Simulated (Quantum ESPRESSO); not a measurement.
# Moments of LiMnF4 from a parallel start, part 2 of 2

Aim: the moments that LiMnF4 holds when they start parallel.

Quantum ESPRESSO 7.5; PBE; plane waves with GBRV 1.5 PBE potentials, no spin-orbit coupling.

So far, absolute magnetization (μB): step 2 (start 1: ferro +) 4.09.

## (3) Run 2 (no spin polarisation)

The input, pw.py:

```python
from ase import Atoms
from ase.calculators.espresso import Espresso, EspressoProfile

atoms = Atoms(['Li', 'Mn', 'F', 'F', 'F', 'F'],
    cell=[[3.11572678, -3.25370924, 0.0],
         [3.11572678, 3.25370924, 0.0],
         [0.0, 0.0, 3.10680929]],
    scaled_positions=[[0.0, 0.0, 0.0],
         [0.5, 0.5, 0.5],
         [0.69640434, 0.30359566, 0.0],
         [0.30359566, 0.69640434, 0.0],
         [0.20888689, 0.20888689, 0.5],
         [0.79111311, 0.79111311, 0.5]],
    pbc=True)
input_data = {
    'control': {'calculation': 'scf', 'prefix': 'pwscf', 'outdir': './tmp', 'disk_io': 'nowf'},
    'system': {'ecutwfc': 40.0, 'ecutrho': 280.0, 'nbnd': 33, 'occupations': 'smearing', 'smearing': 'fd', 'degauss': 0.00734986},
    'electrons': {'conv_thr': 1.2e-08, 'electron_maxstep': 150, 'mixing_beta': 0.3},
}
atoms.calc = Espresso(
    profile=EspressoProfile(command='mpirun -n 2 pw.x -nk 2', pseudo_dir='pseudo'),
    pseudopotentials={'F': 'f_pbe_v1.4.uspp.F.UPF', 'Mn': 'mn_pbe_v1.5.uspp.F.UPF', 'Li': 'li_pbe_v1.4.uspp.F.UPF'},
    input_data=input_data,
    kpts=(8, 8, 8),
    koffset=(0, 0, 0))
energy = atoms.get_potential_energy(force_consistent=True)
print(f'free energy: {energy:.6f} eV')
```

The input, espresso.pwi:

```
&CONTROL
   calculation      = 'scf'
   outdir           = './tmp'
   prefix           = 'pwscf'
   disk_io          = 'nowf'
   pseudo_dir       = 'pseudo'
/
&SYSTEM
   nbnd             = 33
   ecutwfc          = 40.0
   ecutrho          = 280.0
   occupations      = 'smearing'
   degauss          = 0.00734986
   smearing         = 'fd'
   ntyp             = 3
   nat              = 6
   ibrav            = 0
/
&ELECTRONS
   electron_maxstep = 150
   conv_thr         = 1.2e-08
   mixing_beta      = 0.3
/
&IONS
/
&CELL
/
&FCP
/
&RISM
/
ATOMIC_SPECIES
Li 6.94 li_pbe_v1.4.uspp.F.UPF
Mn 54.938044 mn_pbe_v1.5.uspp.F.UPF
F 18.998403163 f_pbe_v1.4.uspp.F.UPF

K_POINTS automatic
8 8 8  0 0 0

CELL_PARAMETERS angstrom
3.11572678000000 -3.25370924000000 0.00000000000000
3.11572678000000 3.25370924000000 0.00000000000000
0.00000000000000 0.00000000000000 3.10680929000000

ATOMIC_POSITIONS angstrom
Li 0.0000000000 0.0000000000 0.0000000000  
Mn 3.1157267800 0.0000000000 1.5534046450  
F 3.1157267800 -1.2780852317 0.0000000000  
F 3.1157267800 1.2780852317 0.0000000000  
F 1.3016689543 0.0000000000 1.5534046450  
F 4.9297846057 -0.0000000000 1.5534046450
```

Command:

```console
$ OMP_NUM_THREADS=1 python3 pw.py > pw.log
```

The program printed:

```text
[banner, memory and clock lines left out]
free energy: -5721.670775 eV

--- espresso.pwo ---
Program PWSCF v.7.5 starts

Warning: card &CELL ignored
Warning: card &FCP ignored
Warning: card &RISM ignored

     Message from routine setup:
     using ibrav=0 with symmetry is DISCOURAGED, use correct ibrav instead

     bravais-lattice index     =            0
     lattice parameter (alat)  =       8.5131  a.u.
     unit-cell volume          =     425.0884 (a.u.)^3
     number of atoms/cell      =            6
     number of atomic types    =            3
     number of electrons       =        46.00
     number of Kohn-Sham states=           33
     kinetic-energy cutoff     =      40.0000  Ry
     charge density cutoff     =     280.0000  Ry
     scf convergence threshold =      1.2E-08
     mixing beta               =       0.3000
     number of iterations used =            8  plain     mixing
     Exchange-correlation=  SLA  PW   PBX  PBC
                           (   1   4   3   4   0   0   0)

     celldm(1)=   8.513080  celldm(2)=   0.000000  celldm(3)=   0.000000
     celldm(4)=   0.000000  celldm(5)=   0.000000  celldm(6)=   0.000000

     crystal axes: (cart. coord. in units of alat)
               a(1) = (   0.691626  -0.722256   0.000000 )
               a(2) = (   0.691626   0.722256   0.000000 )
               a(3) = (   0.000000   0.000000   0.689647 )

     reciprocal axes: (cart. coord. in units 2 pi/alat)
               b(1) = (  0.722934 -0.692276  0.000000 )
               b(2) = (  0.722934  0.692276 -0.000000 )
               b(3) = ( -0.000000  0.000000  1.450018 )

     PseudoPot. # 1 for Li read from file:
     li_pbe_v1.4.uspp.F.UPF
     Pseudo is Ultrasoft, Zval =  3.0

     PseudoPot. # 2 for Mn read from file:
     mn_pbe_v1.5.uspp.F.UPF
     Pseudo is Ultrasoft + core correction, Zval = 15.0

     PseudoPot. # 3 for F  read from file:
     f_pbe_v1.4.uspp.F.UPF
     Pseudo is Ultrasoft, Zval =  7.0

     atomic species   valence    mass     pseudopotential
     Li                3.00     6.94000     Li( 1.00)
     Mn               15.00    54.93804     Mn( 1.00)
     F                 7.00    18.99840     F ( 1.00)

      8 Sym. Ops., with inversion, found

   Cartesian axes

     site n.     atom                  positions (alat units)
         1        Li     tau(   1) = (   0.0000000   0.0000000   0.0000000  )
         2        Mn     tau(   2) = (   0.6916263   0.0000000   0.3448234  )
         3        F      tau(   3) = (   0.6916263  -0.2837082   0.0000000  )
         4        F      tau(   4) = (   0.6916263   0.2837082   0.0000000  )
         5        F      tau(   5) = (   0.2889433   0.0000000   0.3448234  )
         6        F      tau(   6) = (   1.0943093  -0.0000000   0.3448234  )

     number of k points=   105  Fermi-Dirac smearing, width (Ry)=  0.0073

     Number of k-points >= 100: set verbosity='high' to print them.

     Dense  grid:    33701 G-vectors     FFT dimensions: (  45,  45,  32)

     Smooth grid:    14577 G-vectors     FFT dimensions: (  36,  36,  24)

     Check: negative core charge=   -0.000029

     Initial potential from superposition of free atoms

     starting charge      45.0492, renormalised to      46.0000
     Starting wfcs are   34 randomized atomic wfcs

     Self-consistent Calculation

     iteration #  1     ecut=    40.00 Ry     beta= 0.30
     Davidson diagonalization with overlap
     ethr =  1.00E-02,  avg # of iterations =  4.6

     total energy              =    -420.21331147 Ry
     estimated scf accuracy    <       1.41639925 Ry

     iteration #  2     ecut=    40.00 Ry     beta= 0.30
     Davidson diagonalization with overlap
     ethr =  3.08E-03,  avg # of iterations =  2.0

     total energy              =    -420.48288171 Ry
     estimated scf accuracy    <       0.28190859 Ry

     [... further iterations left out ...]

     iteration # 11     ecut=    40.00 Ry     beta= 0.30
     Davidson diagonalization with overlap
     ethr =  2.43E-10,  avg # of iterations =  2.1

     total energy              =    -420.53508186 Ry
     estimated scf accuracy    <       0.00000016 Ry

     iteration # 12     ecut=    40.00 Ry     beta= 0.30
     Davidson diagonalization with overlap
     ethr =  2.43E-10,  avg # of iterations =  1.0

     End of self-consistent calculation

     Number of k-points >= 100: set verbosity='high' to print the bands.

     the Fermi energy is     5.4006 ev

!    total energy              =    -420.53508219 Ry
     estimated scf accuracy    <          5.5E-09 Ry
     smearing contrib. (-TS)   =      -0.02272500 Ry
     internal energy E=F+TS    =    -420.51235719 Ry

     The total energy is F=E-TS. E is the sum of the following terms:
     one-electron contribution =    -255.48819708 Ry
     hartree contribution      =     147.46137285 Ry
     xc contribution           =     -67.28402216 Ry
     ewald contribution        =    -245.20151079 Ry

     convergence has been achieved in  12 iterations
```

Wall time 46 s (2 MPI ranks of Arm Neoverse V2, shared host); peak memory 0.34 GiB; 92 s of CPU time.

Read from the output:

| Quantity | Value |
| --- | --- |
| smearing term TS | 0.3092 eV |
| final state | non-magnetic (no spin polarisation) |

## (4) The states side by side

An order is kept where moments of 0.15 μB or more survive with the typed signs; meshes match where a doubled cell samples the same k points as the first cell.

Orders:

| start | final state | typed order kept | energy over the lowest (meV a seeded atom) | largest site moment (μB) | net moment (μB a cell of the first run) | mesh matched | CPU time (s) |
| --- | --- | --- | --- | --- | --- | --- | --- |
| ferro + | ferromagnetic | yes | 0 | 3.153 | 4 | yes | 181.8 |
| no spin polarisation | non-magnetic | - | 1795 | 0 | 0 | yes | 91.73 |

## (5) Outcome

- state found: ferromagnetic (from ferro +)
- largest site moment: 3.15 μB
- state without moments: 1795 meV a seeded atom higher

What this shows: No opposed start was run, so this says nothing of the order that the crystal takes. Energies are free energies at an electronic temperature of 1160 K, which lowers moments and differences where the moments are itinerant. No Hubbard term acts here. In such compounds local and semilocal functionals without one often delocalise the d electrons, and can shrink or lose moments and miss the size, sign and order of the couplings. The smearing term is large for its width, so states at the Fermi level are partly filled: at this level the cell is a metal or has a gap of a few widths at most. By charge balance Mn is d4; such ions mostly distort their surroundings (Jahn–Teller), and their compounds are mostly insulators, which a run without U in an unrelaxed cell can miss.

[Logs and program files are shortened in this print: banners, set-up blocks, solver, clock and traceback lines can be left out without a mark of their own.]

[Logs are printed without paths, hosts, clocks, repeated set-up lines and the standing remarks that a program may print on its own settings, such as how far it seeks lower states.]

[Hosts, paths, dates, database ids (printed as entryN), source tags and the programs' standing remarks are cut or masked in the printed files.]

[Where a cell is said to come from a database of computed structures, the database is the Materials Project.]
